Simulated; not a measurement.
# Cs2AgBiBr6 (Fm-3m): converging the G0W0 gap

Aim: see how the G0W0 gap of Cs2AgBiBr6 (Fm-3m) on PBE moves with empty bands and screening cutoff, and what each rung costs.

Method: G0W0 on PBE, plane waves, PAW.

In doubt: one-shot GW on d or f shells is unsure, so the values of those runs are not to be relied on.

## 1. Starting point

The structure is cubic, space group Fm-3m (No. 225). Conventional cell: a = 11.232 Å, b = 11.232 Å, c = 11.232 Å, α = 90.00°, β = 90.00°, γ = 90.00°. Cs has 12 Br at 3.97 Å nearest. Nearest to Ag lie 6 Br at 2.80 Å. Nearest to Bi lie 6 Br at 2.81 Å. Br has 1 Ag at 2.80 Å and 1 Bi at 2.81 Å and 4 Cs at 3.97 Å nearest. Farther neighbours and most contacts between anions are not listed.

The cell and positions come from the Crystallography Open Database and are kept as given unless a step says otherwise. Spin-orbit coupling is left out unless a step names it. The default PAW set here is soft_2. Its files were made with PBE.

## 2. 173 empty bands, screening to 36 eV

Now the one-shot GW correction: screening in the RPA, then the self-energy of the levels asked for.

input.yaml

```yaml
crystal:
  lattice:
    - [0.0, 5.6161, 5.6161]
    - [5.6161, 0.0, 5.6161]
    - [5.6161, 5.6161, 0.0]
  atoms:
    - { symbol: Cs, position: [0.25, 0.25, 0.25] }
    - { symbol: Cs, position: [0.75, 0.75, 0.75] }
    - { symbol: Ag, position: [0.5, 0.5, 0.5] }
    - { symbol: Bi, position: [0.0, 0.0, 0.0] }
    - { symbol: Br, position: [0.25055, 0.74945, 0.25055] }
    - { symbol: Br, position: [0.25055, 0.74945, 0.74945] }
    - { symbol: Br, position: [0.74945, 0.25055, 0.74945] }
    - { symbol: Br, position: [0.74945, 0.25055, 0.25055] }
    - { symbol: Br, position: [0.25055, 0.25055, 0.74945] }
    - { symbol: Br, position: [0.74945, 0.74945, 0.25055] }
kpoints:
  mp_grid: { grid: [2, 2, 2] }
hamiltonian:
  xc: pbe
scf:
  occupations: { method: fixed }
gw:
  n_empty_bands: 173
  ecut_chi: 36
  qp_bands: [v3, c3]
  qp_kpoints: band_edges
  screening: { model: contour_deformation }
```

Started as:

```
dft run input.yaml --threads 3 --pin off --max-ram 92160MiB --backend cuda --events-out ev --progress --plain --runs-dir out --devices 1 --max-vram 13GiB  # rebuilt from the run's record
```

Numbers of over 12 decimals in the logs are rounded to 6 here.

Log:

```text
GPUs: using 1 of 1 available (devices: 1).
Engine: dft, x86_64-unknown-linux-gnu
Pseudopotentials: kind: paw
Pseudopotential: Cs, paw, valence charge 9, recommended cutoff 420 eV (normal), Cs.paw
Pseudopotential: Ag, paw, valence charge 19, recommended cutoff 420 eV (normal), Ag.paw
Pseudopotential: Bi, paw, valence charge 15, recommended cutoff 420 eV (normal), Bi.paw
Pseudopotential: Br, paw, valence charge 7, recommended cutoff 420 eV (normal), Br.paw
Functional definition: PBE
  parameter kappa = 0.804
  parameter beta = 0.066725
  exchange = pbe_x(kappa = kappa, mu = beta*pi^2/3)
  correlation = pbe_c(beta = beta)
device memory: the entry about to start is reckoned to put 4.4 GiB on a device that reports 24.1 GiB free (of which the cap on the GPU budget leaves the run 13.0 GiB)
GPU FFT provider: cuFFT
GPU libraries: cuBLAS 13.8.2, cuFFT 12.4.0, cuSOLVER 12.3.4
Crystal: 10 atoms, lattice volume = 354.270 Å³
Basis set: ecut = 420 eV, 6879 PW (Γ)
Bands: 57, of which v1, the nominal top of the filled ones, is band 47 counted from 1 (46 counted from 0)
Symmetry: 48 space group operations
Space group: Fm-3m (ITA 225), of the structure as read, at distance tolerance 7.1e-5 Å
k-points: 3 of 8
Non-local potential: Cs, projectors of the file, l = 0: 3, l = 1: 2, l = 2: 2, l = 3: 2
Non-local potential: Ag, projectors of the file, l = 0: 3, l = 1: 2, l = 2: 2, l = 3: 1
Non-local potential: Bi, projectors of the file, l = 0: 2, l = 1: 2, l = 2: 2, l = 3: 2
Non-local potential: Br, projectors of the file, l = 0: 2, l = 1: 2, l = 2: 2
PAW form: soft (Blöchl's): semilocal exchange-correlation on the pseudo side does not see the compensation charge
PAW one-centre angular grid: Cs, 194 points (default); XC on 64 Gauss nodes
PAW one-centre angular grid: Ag, 590 points (default); XC on 64 Gauss nodes
PAW one-centre angular grid: Bi, 590 points (default); XC on 64 Gauss nodes
PAW one-centre angular grid: Br, 110 points (default); XC on 64 Gauss nodes
Initial density: superposition of atomic densities (neutral atoms: chi_scale 0, normalization atom), corrected by the library's trained network
Initial wavefunctions: pseudopotential atomic-orbital guess
GPU buffer pool allocated for 157464 grid points (all kernels)
GPU transforms: local potential and band sums: pruned to the plane-wave sphere, on 54×54×54
Functional: x = pbe(κ = 0.804, μ = 0.219515), c = pbe(β = 0.066725)
SCF iter   1: F=—  HF=-48038.825932 eV  |F-HF|=—  |Δ(HF+E_count)|=         —  Δρ=6.39e-4  dr2=2.60e-3  ethr=1.77e-3  ⟨swp⟩=5.3  Hψ=594  notcnv=0  defer=21
preconditioner: auto → Resta (q_TF=auto, 2.187 Å⁻¹)  ε∞=3.6  [insulator: Δε(μ)=1.245 eV  Ē_g=10.313 eV  n_scr=58 (ndim 8)  ℏωp=16.7 eV  f_vac=0.040  ε∞_Penn≈3.6]
SCF iter   2: F=—  HF=-48038.831409 eV  |F-HF|=—  |Δ(HF+E_count)|=   5.48e-3  Δρ=3.06e-4  dr2=2.10e-4  ethr=2.77e-6  ⟨swp⟩=3.0  Hψ=463  notcnv=0  defer=23
SCF iter   3: F=—  HF=-48038.831575 eV  |F-HF|=—  |Δ(HF+E_count)|=   1.66e-4  Δρ=1.58e-4  dr2=5.59e-5  ethr=2.23e-7  ⟨swp⟩=2.0  Hψ=229  notcnv=0  defer=22
SCF iter   4: F=—  HF=-48038.831663 eV  |F-HF|=—  |Δ(HF+E_count)|=   8.77e-5  Δρ=4.78e-5  dr2=7.90e-6  ethr=5.95e-8  ⟨swp⟩=2.0  Hψ=263  notcnv=0  defer=21
SCF iter   5: F=—  HF=-48038.831663 eV  |F-HF|=—  |Δ(HF+E_count)|=   4.86e-7  Δρ=1.34e-5  dr2=7.21e-7  ethr=8.40e-9  ⟨swp⟩=2.0  Hψ=300  notcnv=0  defer=22
SCF iter   6: F=-48038.831664 eV  HF=-48038.831664 eV  |F-HF|=6.40e-9  |Δ(HF+E_count)|=   8.56e-7  Δρ=3.03e-6  dr2=4.31e-8  ethr=1.06e-10  ⟨swp⟩=17.7  Hψ=938  notcnv=0
SCF 1 converged in 6 iterations: F = -48038.831664 eV  dr2 = 4.31e-8
  greatest PAW one-centre occupation: 1.000 electrons in one spin orbital (limit 2), on the Ag atom at site 2 (counted from 0), in its partial waves of l = 0
device memory: the entry about to start is reckoned to put 5.4 GiB (of the 5.5 GiB reckoned in all, the device holds 0.1 GiB already) on a device that reports 24.0 GiB free (of which the cap on the GPU budget leaves the run 12.9 GiB)
NSCF: frozen V_eff on 3 k-points
the band table was solved once the SCF had ended and its energy, with any forces and stress, was formed, with the checks that follow a solve (738 applications of the Hamiltonian). They found nothing against the state; the energy, forces and stress were not computed again (output.eigenvalues in the input reference)
device memory: the entry about to start is reckoned to put 4.4 GiB on a device that reports 25.8 GiB free (of which the cap on the GPU budget leaves the run 13.0 GiB)
NSCF: frozen V_eff on 3 k-points
G₀W₀ screening: q 1/3
[... further progress lines ...]
device memory: the entry about to start is reckoned to put 1.4 GiB on a device that reports 21.9 GiB free (of which the cap on the GPU budget leaves the run 13.0 GiB)
NSCF: frozen V_eff on 1 k-points
device memory: the entry about to start is reckoned to put 1.4 GiB on a device that reports 21.5 GiB free (of which the cap on the GPU budget leaves the run 13.0 GiB)
NSCF: frozen V_eff on 1 k-points
SCF converged after 6 iterations
Free energy (F): -48038.831664 eV
Harris-Foulkes:  -48038.831664 eV  (|F-HF|=6.40e-9)
Internal energy: -48038.831664 eV  (E = F + TS)
E sigma→0 (E₀):  -48038.831664 eV
Fermi energy:    4.467299 eV
--- Per-component energies (eV) ---
  E_band       = -797.612010
  E_kinetic    = 1917.401362
  E_local      = -8313.720587  (includes V_loc(G=0)·N_el)
  E_nonlocal   = 1129.057446
  E_hartree    = 3268.780947
  E_xc         = -2273.417228
  E_vxc        = -1255.086492  (∫ρ·V_xc dr)
  E_paw        = -38180.965163  (= ΣΔE_a)
  E_vpaw       = -812.835067  (= ΣTr[D̂ρ^β])
  E_aug_tail   = -0.000082  (compensation charges beyond the density's cutoff)
  E_ewald      = -5585.968359
  E_smearing   = -0.000000  (= −TS)
  E_closure    = -0.000000  (closes the sum)
  Σ components = -48038.831664   (vs F -48038.831664, Δ=0.00e0)
--- Band table (eV) ---
  k-point 0: bands = [... 43 lower, 3.2209, 3.2209, 3.7748, 3.7748, 6.7482, 6.7482, 6.7482, 8.0610, ... 6 higher]
  k-point 1: bands = [... 43 lower, 2.9219, 3.0703, 3.1829, 3.1829, 5.7010, 8.1537, 8.1537, 9.3734, ... 6 higher]
  k-point 2: bands = [... 43 lower, 2.8871, 3.2041, 3.7690, 4.4673, 7.2559, 7.2559, 7.6269, 8.8064, ... 6 higher]
--- G₀W₀: contour deformation, 7 samples at zero and on the imaginary axis and 2 off it, 8 q-points, 173 empty bands' worth ---
  eigenvalues of the whole cell's RPA ε∞ on this k-mesh (on a slab, of 1 + 4πα/V) = 5.8778, 5.8778, 5.8778; static W/v taken at q = 0 is 0.170133
  bands read: the sum over 220 bands ends inside a degenerate multiplet in 1 slot, whose members it reads at an even weight; the widest, k=0: bands 219 to 221 (counted from 1) at 2/3 each
  gw.qp_kpoints: band_edges: 3 of 3 stored k-points solved, in 1 pass; an edge of the gap read off the rows below is read off those points alone
    ik  band        ε_KS         Σx   Σc(E_QP)       V_xc       Z   E_QP_lin       E_QP  E_QP is
     0    45      3.2209   -19.8580     3.2823   -16.0215  0.7527     2.6588     2.6667  root
     0    46      3.7748   -26.6134     3.6535   -22.6073  0.7508     3.4193     3.4223  root
     0    47      3.7748   -26.6134     3.6535   -22.6073  0.7508     3.4193     3.4223  root
     0    48      6.7482    -9.4779    -2.9796   -13.3134  0.7842     7.6202     7.6040  root
     0    49      6.7482    -9.4779    -2.9796   -13.3134  0.7842     7.6202     7.6040  root
     0    50      6.7482    -9.4779    -2.9796   -13.3134  0.7842     7.6202     7.6040  root
     1    45      3.0703   -18.7968     2.3571   -16.2431  0.7618     2.8728     2.8737  root
     1    46      3.1829   -23.2056     3.6017   -19.1260  0.7502     2.6945     2.7050  root
     1    47      3.1829   -23.2056     3.6017   -19.1260  0.7502     2.6945     2.7050  root
     1    48      5.7010    -9.8247    -2.9632   -13.6712  0.7875     6.5993     6.5843  root
     1    49      8.1537   -12.4926    -2.9439   -16.4888  0.7433     9.1785     9.2060  root
     1    50      8.1537   -12.4926    -2.9439   -16.4888  0.7433     9.1785     9.2060  root
     2    45      3.2041   -19.7988     3.2740   -15.9683  0.7526     2.6396     2.6477  root
     2    46      3.7690   -26.6210     3.6585   -22.6078  0.7504     3.4112     3.4142  root
     2    47      4.4673   -24.3395     2.8330   -21.3670  0.7662     4.3273     4.3277  root
     2    48      7.2559   -10.3862    -3.0228   -14.3640  0.7747     8.2359     8.2109  root
     2    49      7.2559   -10.3862    -3.0228   -14.3640  0.7747     8.2359     8.2109  root
     2    50      7.6269   -10.8628    -3.1011   -14.9798  0.7665     8.6786     8.6428  root
```

Wall time 9.6 s (1 × NVIDIA H100 80GB HBM3 (shared by 6 runs) with 3 threads of AMD EPYC 7R13 (Zen 3), shared host); peak memory 1.2 GiB; 12 s of CPU time.

Numbers from this step:

```
bands summed                                 : 220
RPA ε∞ on this mesh (eigenvalues)            : 5.878, 5.878, 5.878
plane waves in the screening matrix          : 169
q-points in the mesh                         : 8
G0W0 gap on the mesh                         : 2.257 eV
k of the valence top                         : 0, -0.5, -0.5
k of the conduction bottom                   : 0, 0, -0.5
starting gap on the mesh                     : 1.234 eV
Z at the valence top                         : 0.7662
Z at the conduction bottom                   : 0.7875
least direct G0W0 gap on the computed points : 3.711 eV
```

The gap on the mesh goes from 1.23 eV to 2.26 eV, a correction of +1.02 eV. Between the two edge states, bare exchange in place of the xc potential would open the gap by 6.82 eV, and correlation takes back 5.80 eV.

## 3. 491 empty bands, screening to 72 eV

Another rung: the empty bands reach about as high as the screening cutoff, so the two stay in balance.

input.yaml, as its differences from that of step 2:

```diff
@@ -23,4 +23,4 @@
 gw:
-  n_empty_bands: 173
-  ecut_chi: 36
+  n_empty_bands: 491
+  ecut_chi: 72
   qp_bands: [v3, c3]
```

Log:

```text
GPUs: using 1 of 1 available (devices: 1).
[...]
GPU FFT provider: cuFFT
GPU libraries: cuBLAS 13.8.2, cuFFT 12.4.0, cuSOLVER 12.3.4
Crystal: 10 atoms, lattice volume = 354.270 Å³
Basis set: ecut = 420 eV, 6879 PW (Γ)
Bands: 57, of which v1, the nominal top of the filled ones, is band 47 counted from 1 (46 counted from 0)
Symmetry: 48 space group operations
[...]
k-points: 3 of 8
[...]
GPU buffer pool allocated for 157464 grid points (all kernels)
[...]
SCF iter   1: F=—  HF=-48038.825932 eV  |F-HF|=—  |Δ(HF+E_count)|=         —  Δρ=6.39e-4  dr2=2.60e-3  ethr=1.77e-3  ⟨swp⟩=5.3  Hψ=594  notcnv=0  defer=21
[...]
SCF iter   6: F=-48038.831664 eV  HF=-48038.831664 eV  |F-HF|=6.40e-9  |Δ(HF+E_count)|=   8.56e-7  Δρ=3.03e-6  dr2=4.31e-8  ethr=1.06e-10  ⟨swp⟩=17.7  Hψ=938  notcnv=0
SCF 1 converged in 6 iterations: F = -48038.831664 eV  dr2 = 4.31e-8
[...]
NSCF: frozen V_eff on 3 k-points
[...]
G₀W₀ screening: q 1/3
[... further progress lines ...]
[...]
SCF converged after 6 iterations
Free energy (F): -48038.831664 eV
[...]
Internal energy: -48038.831664 eV  (E = F + TS)
E sigma→0 (E₀):  -48038.831664 eV
Fermi energy:    4.467299 eV
[...]
--- Band table (eV) ---
  k-point 0: bands = [... 43 lower, 3.2209, 3.2209, 3.7748, 3.7748, 6.7482, 6.7482, 6.7482, 8.0610, ... 6 higher]
  k-point 1: bands = [... 43 lower, 2.9219, 3.0703, 3.1829, 3.1829, 5.7010, 8.1537, 8.1537, 9.3734, ... 6 higher]
  k-point 2: bands = [... 43 lower, 2.8871, 3.2041, 3.7690, 4.4673, 7.2559, 7.2559, 7.6269, 8.8064, ... 6 higher]
[...]
0    45      3.2209   -19.8580     2.9761   -16.0215  0.7464     2.3404     2.3605  root
     0    46      3.7748   -26.6134     3.4621   -22.6073  0.7436     3.2237     3.2309  root
     0    47      3.7748   -26.6134     3.4621   -22.6073  0.7436     3.2237     3.2309  root
     0    48      6.7482    -9.4779    -3.3149   -13.3134  0.7792     7.2742     7.2688  root
     0    49      6.7482    -9.4779    -3.3149   -13.3134  0.7792     7.2742     7.2688  root
     0    50      6.7482    -9.4779    -3.3149   -13.3134  0.7792     7.2742     7.2688  root
     1    45      3.0703   -18.7968     2.0111   -16.2431  0.7555     2.5206     2.5276  root
     1    46      3.1829   -23.2056     3.3616   -19.1260  0.7422     2.4490     2.4649  root
[...]
2    47      4.4673   -24.3395     2.5651   -21.3670  0.7586     4.0565     4.0598  root
     2    48      7.2559   -10.3862    -3.3895   -14.3640  0.7691     7.8525     7.8441  root
     2    49      7.2559   -10.3862    -3.3895   -14.3640  0.7691     7.8525     7.8441  root
     2    50      7.6269   -10.8628    -3.4825   -14.9798  0.7605     8.2732     8.2613  root
```

The job ended after 12 s (1 × NVIDIA H100 80GB HBM3 (shared by 6 runs) with 3 threads; peak memory 1.6 GiB; 17 s of CPU time).

This step gave:

- bands summed: 538
- RPA ε∞ on this mesh (eigenvalues): 5.830, 5.830, 5.830
- plane waves in the screening matrix: 531
- q-points in the mesh: 8
- G0W0 gap on the mesh: 2.152 eV
- k of the valence top: 0, -0.5, -0.5
- k of the conduction bottom: 0, 0, -0.5
- starting gap on the mesh: 1.234 eV
- Z at the valence top: 0.7586
- Z at the conduction bottom: 0.7828
- least direct G0W0 gap on the computed points: 3.684 eV

Against the run with 2×2×2 mesh, 173 empty bands, screening to 36 eV, the gap moves by −0.10 eV.

## 4. 1057 empty bands, screening to 120 eV

input.yaml, as its differences from that of step 3:

```diff
@@ -23,4 +23,4 @@
 gw:
-  n_empty_bands: 491
-  ecut_chi: 72
+  n_empty_bands: 1057
+  ecut_chi: 120.0
   qp_bands: [v3, c3]
```

Log:

```text
GPUs: using 1 of 1 available (devices: 1).
[...]
GPU FFT provider: cuFFT
GPU libraries: cuBLAS 13.8.2, cuFFT 12.4.0, cuSOLVER 12.3.4
Crystal: 10 atoms, lattice volume = 354.270 Å³
Basis set: ecut = 420 eV, 6879 PW (Γ)
Bands: 57, of which v1, the nominal top of the filled ones, is band 47 counted from 1 (46 counted from 0)
Symmetry: 48 space group operations
[...]
k-points: 3 of 8
[...]
1    46      3.1829   -23.2056     3.1310   -19.1260  0.7392     2.2056     2.2343  root
[...]
2    47      4.4673   -24.3395     2.2863   -21.3670  0.7549     3.7712     3.7810  root
     2    48      7.2559   -10.3862    -3.6214   -14.3640  0.7676     7.6151     7.6122  root
     2    49      7.2559   -10.3862    -3.6214   -14.3640  0.7676     7.6151     7.6122  root
     2    50      7.6269   -10.8628    -3.7294   -14.9798  0.7589     8.0185     8.0144  root
[key lines of the parts left out:]
SCF converged after 6 iterations
Free energy (F): -48038.831664 eV
Fermi energy:    4.467299 eV
```

Run time: 13 s. Hardware: 1 × NVIDIA H100 80GB HBM3 (shared by 6 runs) with 3 threads; peak memory 2.3 GiB; 16 s of CPU time.

Numbers from this step:

```
bands summed                                 : 1104
RPA ε∞ on this mesh (eigenvalues)            : 5.805, 5.805, 5.805
plane waves in the screening matrix          : 1067
G0W0 gap on the mesh                         : 2.225 eV
k of the valence top                         : 0, -0.5, -0.5
k of the conduction bottom                   : 0, 0, -0.5
starting gap on the mesh                     : 1.234 eV
least direct G0W0 gap on the computed points : 3.748 eV
```

Against the run with 2×2×2 mesh, 491 empty bands, screening to 72 eV, the gap moves by +0.07 eV.

[end of part 1 of 2]

[Paths, hosts, dates, memory and timing lines, banners, echoed tables and standing remarks are left out of the program output.]

[Logs are printed without paths, hosts, clocks, repeated set-up lines and the standing remarks that a program may print on its own settings, such as how far it seeks lower states.]

[Runs of the session that timed out or met a known fault of the program may be left out.]

[Cells called generated may have been cut or substituted from an entry of the Crystallography Open Database or the Materials Project.]

[Hosts, paths, dates, database ids (printed as entryN), source tags and the programs' standing remarks are cut or masked in the printed files.]
